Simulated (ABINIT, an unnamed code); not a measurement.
# Excitons of Diamond (Fd-3m, 2 atoms a cell) on ever denser meshes, part 2 of 2

Aim: the absorption spectrum of Diamond (Fd-3m, 2 atoms a cell) with electron-hole interaction, and what each part of the kernel does.

ABINIT 10.8.3.22 (patched build) and the unnamed code; LDA and many-body steps on it, plane waves. Known limits of the many-body steps: not at the basis limit; coarse k mesh; bindings not settled in the k mesh.

So far. Step 9 (Dielectric constant by perturbation theory): The field response gives a mean ε∞ of 5.81, which the model screening below takes as its input. Step 11 (Empty states on the mesh, 8×8×8 mesh, 18 bands): On this mesh the gap is 4.204 eV.

## 12. Denser, shifted k mesh (8×8×8)

This step: Bethe-Salpeter equation on LDA with a scissors shift, plane waves, norm-conserving pseudopotentials.

run.abi reads:

```
acell 3*1.0 Angstrom
rprim 
  -0.000000000000 1.783370000000 1.783370000000
  1.783370000000 -0.000000000000 1.783370000000
  1.783370000000 1.783370000000 0.000000000000
ntypat 1
znucl 6
natom 2
typat 1 1
xred 
  -0.000000000000 0.000000000000 0.000000000000
  0.250000000000 0.250000000000 0.250000000000
pp_dirpath "pseudos"
pseudos "C.upf"
ecut 37
ngkpt 8 8 8
nshiftk 1
shiftk 0.11 0.21 0.31
kptopt 3
chksymbreak 0
istwfk *1
occopt 1
irdwfk 1
optdriver 99
bs_calctype 1
mbpt_sciss 1.226 eV
bs_loband 2
nband 7
bs_exchange_term 1
bs_coulomb_term 21
bs_coupling 0
bs_algorithm 2
bs_freq_mesh 0 13 0.1 eV
zcut 0.15 eV
ecuteps 3
ecutwfn 18.5
inclvkb 2
mdf_epsinf 5.81
irdden 1
bs_haydock_niter 300
bs_haydock_tol -0.02 0
indata_prefix "in"
outdata_prefix "out"
tmpdata_prefix "tmp"
```

Started as:

```sh
> abinit run.abi > log
```

Numbers from this step:

```yaml
direct_gap_of_the_transition_levels: 6.826 eV
transitions_in_the_window: 4608
coulomb_term_of_one_mesh_cell: 0.3917 eV
```

The ε₂ has structure finer than the step of the table below, so its rows give means over 0.5 eV, whole bins alone (the curve runs from 0 to 13 eV). Peaks (eV: height): BSE 10.70: 22.0; no electron-hole interaction 12.30: 29.0; Kohn-Sham, no shift 11.10: 29.3.

Mean over the three Cartesian directions of q; broadening 0.15 eV; transition window only. Limits: finite bands, cutoff and mesh; exciton not shown settled in the k mesh. ε₂ against photon energy; means over each step:

```
photon energy (eV)      BSE  no electron-hole interaction  Kohn-Sham, no shift
               0.5  0.00801                       0.00467              0.00680
               1.0   0.0163                       0.00948               0.0139
               1.5   0.0253                        0.0146               0.0216
               2.0   0.0353                        0.0201               0.0303
               2.5   0.0471                        0.0263               0.0405
               3.0   0.0613                        0.0336               0.0533
               3.5   0.0795                        0.0422               0.0702
               4.0    0.104                        0.0530               0.0949
               4.5    0.139                        0.0672                0.137
               5.0    0.196                        0.0872                0.244
               5.5    0.310                         0.119                 1.02
               6.0    0.723                         0.184                 1.55
               6.5     3.27                         0.470                 2.26
               7.0     3.54                          1.61                 3.57
               7.5     6.58                          1.71                 4.00
               8.0     8.15                          2.96                 3.70
               8.5     7.05                          4.08                 4.42
               9.0     8.82                          3.70                 5.62
               9.5     12.2                          4.05                 6.38
              10.0     14.3                          5.11                 8.65
              10.5     19.0                          5.96                 11.7
              11.0     20.3                          7.25                 23.2
              11.5     16.1                          10.4                 13.7
              12.0     5.47                          16.8                 7.75
              12.5     3.29                          21.4                 8.60
```

## 13. Empty states on the mesh, 12×12×12 mesh, 18 bands

This step: DFT, LDA, plane waves, norm-conserving pseudopotentials.

run.abi reads:

```
acell 3*1.0 Angstrom
rprim 
  -0.000000000000 1.783370000000 1.783370000000
  1.783370000000 -0.000000000000 1.783370000000
  1.783370000000 1.783370000000 0.000000000000
ntypat 1
znucl 6
natom 2
typat 1 1
xred 
  -0.000000000000 0.000000000000 0.000000000000
  0.250000000000 0.250000000000 0.250000000000
pp_dirpath "pseudos"
pseudos "C.upf"
ecut 37
ngkpt 12 12 12
nshiftk 1
shiftk 0.11 0.21 0.31
kptopt 3
chksymbreak 0
iscf -2
irdden 1
istwfk *1
nband 18
nbdbuf 4
tolwfr 1e-09
nstep 60
prtvol 0
indata_prefix "in"
outdata_prefix "out"
tmpdata_prefix "tmp"
```

Started as:

```sh
> abinit run.abi > log
```

Numbers from this step:

| Quantity | Value |
| --- | --- |
| gap | 4.170 eV |
| k of the valence top | 0.0092, 0.0175, 0.0258 |
| k of the conduction bottom | 0.0092, 0.3508, 0.3592 |
| least direct gap | 5.578 eV |
| k points computed | 1728 |
| lowest point of the top converged band, above the valence top | 28.25 eV |

On this mesh the gap is 4.170 eV.

## 14. Denser, shifted k mesh (12×12×12)

This step: Bethe-Salpeter equation on LDA with a scissors shift, plane waves, norm-conserving pseudopotentials.

run.abi, as its differences from that of step 13:

```diff
@@ -20,10 +20,23 @@
 chksymbreak 0
-iscf -2
+istwfk *1
+occopt 1
+irdwfk 1
+optdriver 99
+bs_calctype 1
+mbpt_sciss 1.226 eV
+bs_loband 3
+nband 6
+bs_exchange_term 1
+bs_coulomb_term 21
+bs_coupling 0
+bs_algorithm 2
+bs_freq_mesh 0 13 0.1 eV
+zcut 0.15 eV
+ecuteps 3
+ecutwfn 18.5
+inclvkb 2
+mdf_epsinf 5.81
 irdden 1
-istwfk *1
-nband 18
-nbdbuf 4
-tolwfr 1e-09
-nstep 60
-prtvol 0
+bs_haydock_niter 300
+bs_haydock_tol -0.02 0
 indata_prefix "in"
```

Started as:

```sh
> abinit run.abi > log
```

This step gave:

| Item | Value |
| --- | --- |
| direct gap of the transition levels | 6.804 eV |
| transitions in the window | 6912 |
| Coulomb term of one mesh cell | 0.2611 eV |

The ε₂ has structure finer than the step of the table below, so its rows give means over 0.5 eV, whole bins alone (the curve runs from 0 to 13 eV). Peaks (eV: height): BSE 11.00: 21.0; no electron-hole interaction 12.30: 23.6; Kohn-Sham, no shift 11.10: 23.4.

Mean over the three Cartesian directions of q; broadening 0.15 eV; transition window only. Limits: finite bands, cutoff and mesh; exciton not shown settled in the k mesh. The ε₂ by photon energy; means over each step:

```
photon energy (eV)      BSE  no electron-hole interaction  Kohn-Sham, no shift
               0.5  0.00556                       0.00372              0.00540
               1.0   0.0113                       0.00754               0.0110
               1.5   0.0175                        0.0116               0.0170
               2.0   0.0243                        0.0160               0.0238
               2.5   0.0322                        0.0209               0.0318
               3.0   0.0416                        0.0265               0.0416
               3.5   0.0533                        0.0333               0.0544
               4.0   0.0685                        0.0416               0.0726
               4.5   0.0897                        0.0524                0.102
               5.0    0.122                        0.0673                0.168
               5.5    0.179                        0.0901                0.504
               6.0    0.325                         0.133                 1.39
               6.5     1.16                         0.287                 2.18
               7.0     3.15                         0.916                 1.96
               7.5     3.53                          2.02                 2.89
               8.0     3.75                          1.96                 2.68
               8.5     5.03                          2.48                 3.41
               9.0     4.98                          2.85                 4.06
               9.5     7.30                          2.92                 4.88
              10.0     9.09                          3.83                 6.81
              10.5     13.3                          4.50                 10.7
              11.0     20.0                          5.58                 19.1
              11.5     18.3                          8.86                 12.9
              12.0     7.36                          14.9                 11.8
              12.5     5.03                          17.0                 8.86
```

## 15. Two recursion steps

run.abi, as its differences from that of step 14:

```diff
@@ -15,6 +15,6 @@
 ecut 37
-ngkpt 12 12 12
+ngkpt 6 6 6
 nshiftk 1
-shiftk 0.11 0.21 0.31
-kptopt 3
+shiftk 0 0 0
+kptopt 1
 chksymbreak 0
@@ -29,14 +29,12 @@
 bs_exchange_term 1
-bs_coulomb_term 21
+bs_coulomb_term 11
 bs_coupling 0
 bs_algorithm 2
-bs_freq_mesh 0 13 0.1 eV
+bs_freq_mesh 0 10 0.1 eV
 zcut 0.15 eV
-ecuteps 3
+ecuteps 4
 ecutwfn 18.5
 inclvkb 2
-mdf_epsinf 5.81
-irdden 1
-bs_haydock_niter 300
-bs_haydock_tol -0.02 0
+irdscr 1
+bs_haydock_niter 2
 indata_prefix "in"
```

Started as:

```sh
> abinit run.abi > log
```

The run ended normally, though the input holds a fault or crude settings.

The fault put into this input: two recursion steps.

## 16. The runs together

```
                                   run      mesh  transitions  broadening (eV)  direct gap (eV)  lowest state (eV)  binding (eV)  mesh cell's term (eV)  tallest peak (eV)  height
                              excitons     6×6×6         1944             0.15            6.787              6.264         0.523                  0.508              11.50    29.5
            triplet (no exchange term)     6×6×6         1944             0.15            6.787              6.249         0.537                  0.508                  -       -
                   beyond Tamm-Dancoff     6×6×6          864             0.15            6.787              6.270         0.517                  0.508              10.50    19.6
RPA with local fields (no direct term)     6×6×6         1944             0.15            6.787                  -             -                      -              12.30    50.2
                       model screening     6×6×6         1944             0.15            6.787                  -             -                  0.522              11.40    28.3
        denser, shifted k mesh (8×8×8)     8×8×8         4608             0.15            6.826                  -             -                  0.392              10.70    22.0
     denser, shifted k mesh (12×12×12)  12×12×12         6912             0.15            6.804                  -             -                  0.261              11.00    21.0
```

## 17. Outcome

| Item | Value |
| --- | --- |
| excitons | lowest state 6.264 eV (not settled in the k mesh) |
| triplet (no exchange term) | lowest state 6.249 eV (not settled in the k mesh) |
| beyond Tamm-Dancoff | lowest state 6.270 eV (not settled in the k mesh) |
| RPA with local fields (no direct term) | tallest peak 12.3 eV |
| model screening | tallest peak 11.4 eV |
| denser, shifted k mesh (8×8×8) | tallest peak 10.7 eV |
| denser, shifted k mesh (12×12×12) | tallest peak 11.0 eV |

What this shows: On the 6×6×6 mesh the lowest exciton lies at 6.264 eV, 0.523 eV below the direct gap; one cell of the mesh carries a screened Coulomb term of 0.51 eV, so this binding is not shown settled. The rigid shift leaves the direct gap −0.41 eV from the G0W0 value, so all exciton energies with it are off by about as much; bindings are little touched. Triplet (no exchange term), against «excitons (6×6×6)»: the lowest state moves by −0.014 eV (keys changed: bs_exchange_term and bs_freq_mesh). Triplets are dark. Beyond Tamm-Dancoff, against «excitons (6×6×6)»: the lowest state moves by +0.006 eV (keys changed: bs_loband, nband, bs_coupling and bs_freq_mesh). RPA with local fields (no direct term), against «excitons (6×6×6)»: the tallest peak goes from 11.50 eV to 12.30 eV (keys changed: bs_coulomb_term, bs_algorithm, bs_haydock_niter and bs_haydock_tol). Model screening, against «excitons (6×6×6)»: the tallest peak goes from 11.50 eV to 11.40 eV (keys changed: bs_coulomb_term, bs_algorithm, irdscr, mdf_epsinf, irdden, bs_haydock_niter and bs_haydock_tol). Denser, shifted k mesh (8×8×8), against «model screening (6×6×6)»: the tallest peak goes from 11.40 eV to 10.70 eV (keys changed: ngkpt, shiftk, kptopt and ecuteps). Denser, shifted k mesh (12×12×12), against «denser, shifted k mesh (8×8×8)»: the tallest peak goes from 10.70 eV to 11.00 eV (keys changed: ngkpt, bs_loband, nband and the band window). For «beyond Tamm-Dancoff» the program prints the energy to 0.01 eV alone, so further digits and smaller shifts mean nothing. A rigid shift treats all transitions alike. In the G0W0 table the openings from the upper filled bands to the empty bands at the same k run from +1.63 to +1.70 eV (median +1.63), where the shift is +1.23 eV, so peaks stand off by such differences. Lines within a few meV of each other can be one level split by numerical noise, or distinct levels. Screening is static and electronic alone, and only transitions inside the band window count. The 6×6×6 mesh is coarse for this cell, which bears on the long-range parts of exchange and screening.

[Paths, hosts, dates, memory and timing lines, banners, echoed tables and standing remarks are left out of the program output.]

[Logs are printed without paths, hosts, clocks, repeated set-up lines and the standing remarks that a program may print on its own settings, such as how far it seeks lower states.]

[Runs of the session that timed out or met a known fault of the program may be left out.]

[Hosts, paths, dates, database ids (printed as entryN), source tags and the programs' standing remarks are cut or masked in the printed files.]

[G0W0 gaps are taken among the corrected bands and points alone; a level outside them can change the order at an edge.]

[Where the unnamed code stands beside ABINIT at settings called matched, ABINIT's density can come from a denser mesh and the files from another edition; pairs whose starting gaps differed by over 0.03 eV were left out, so agreement reads better than it is.]
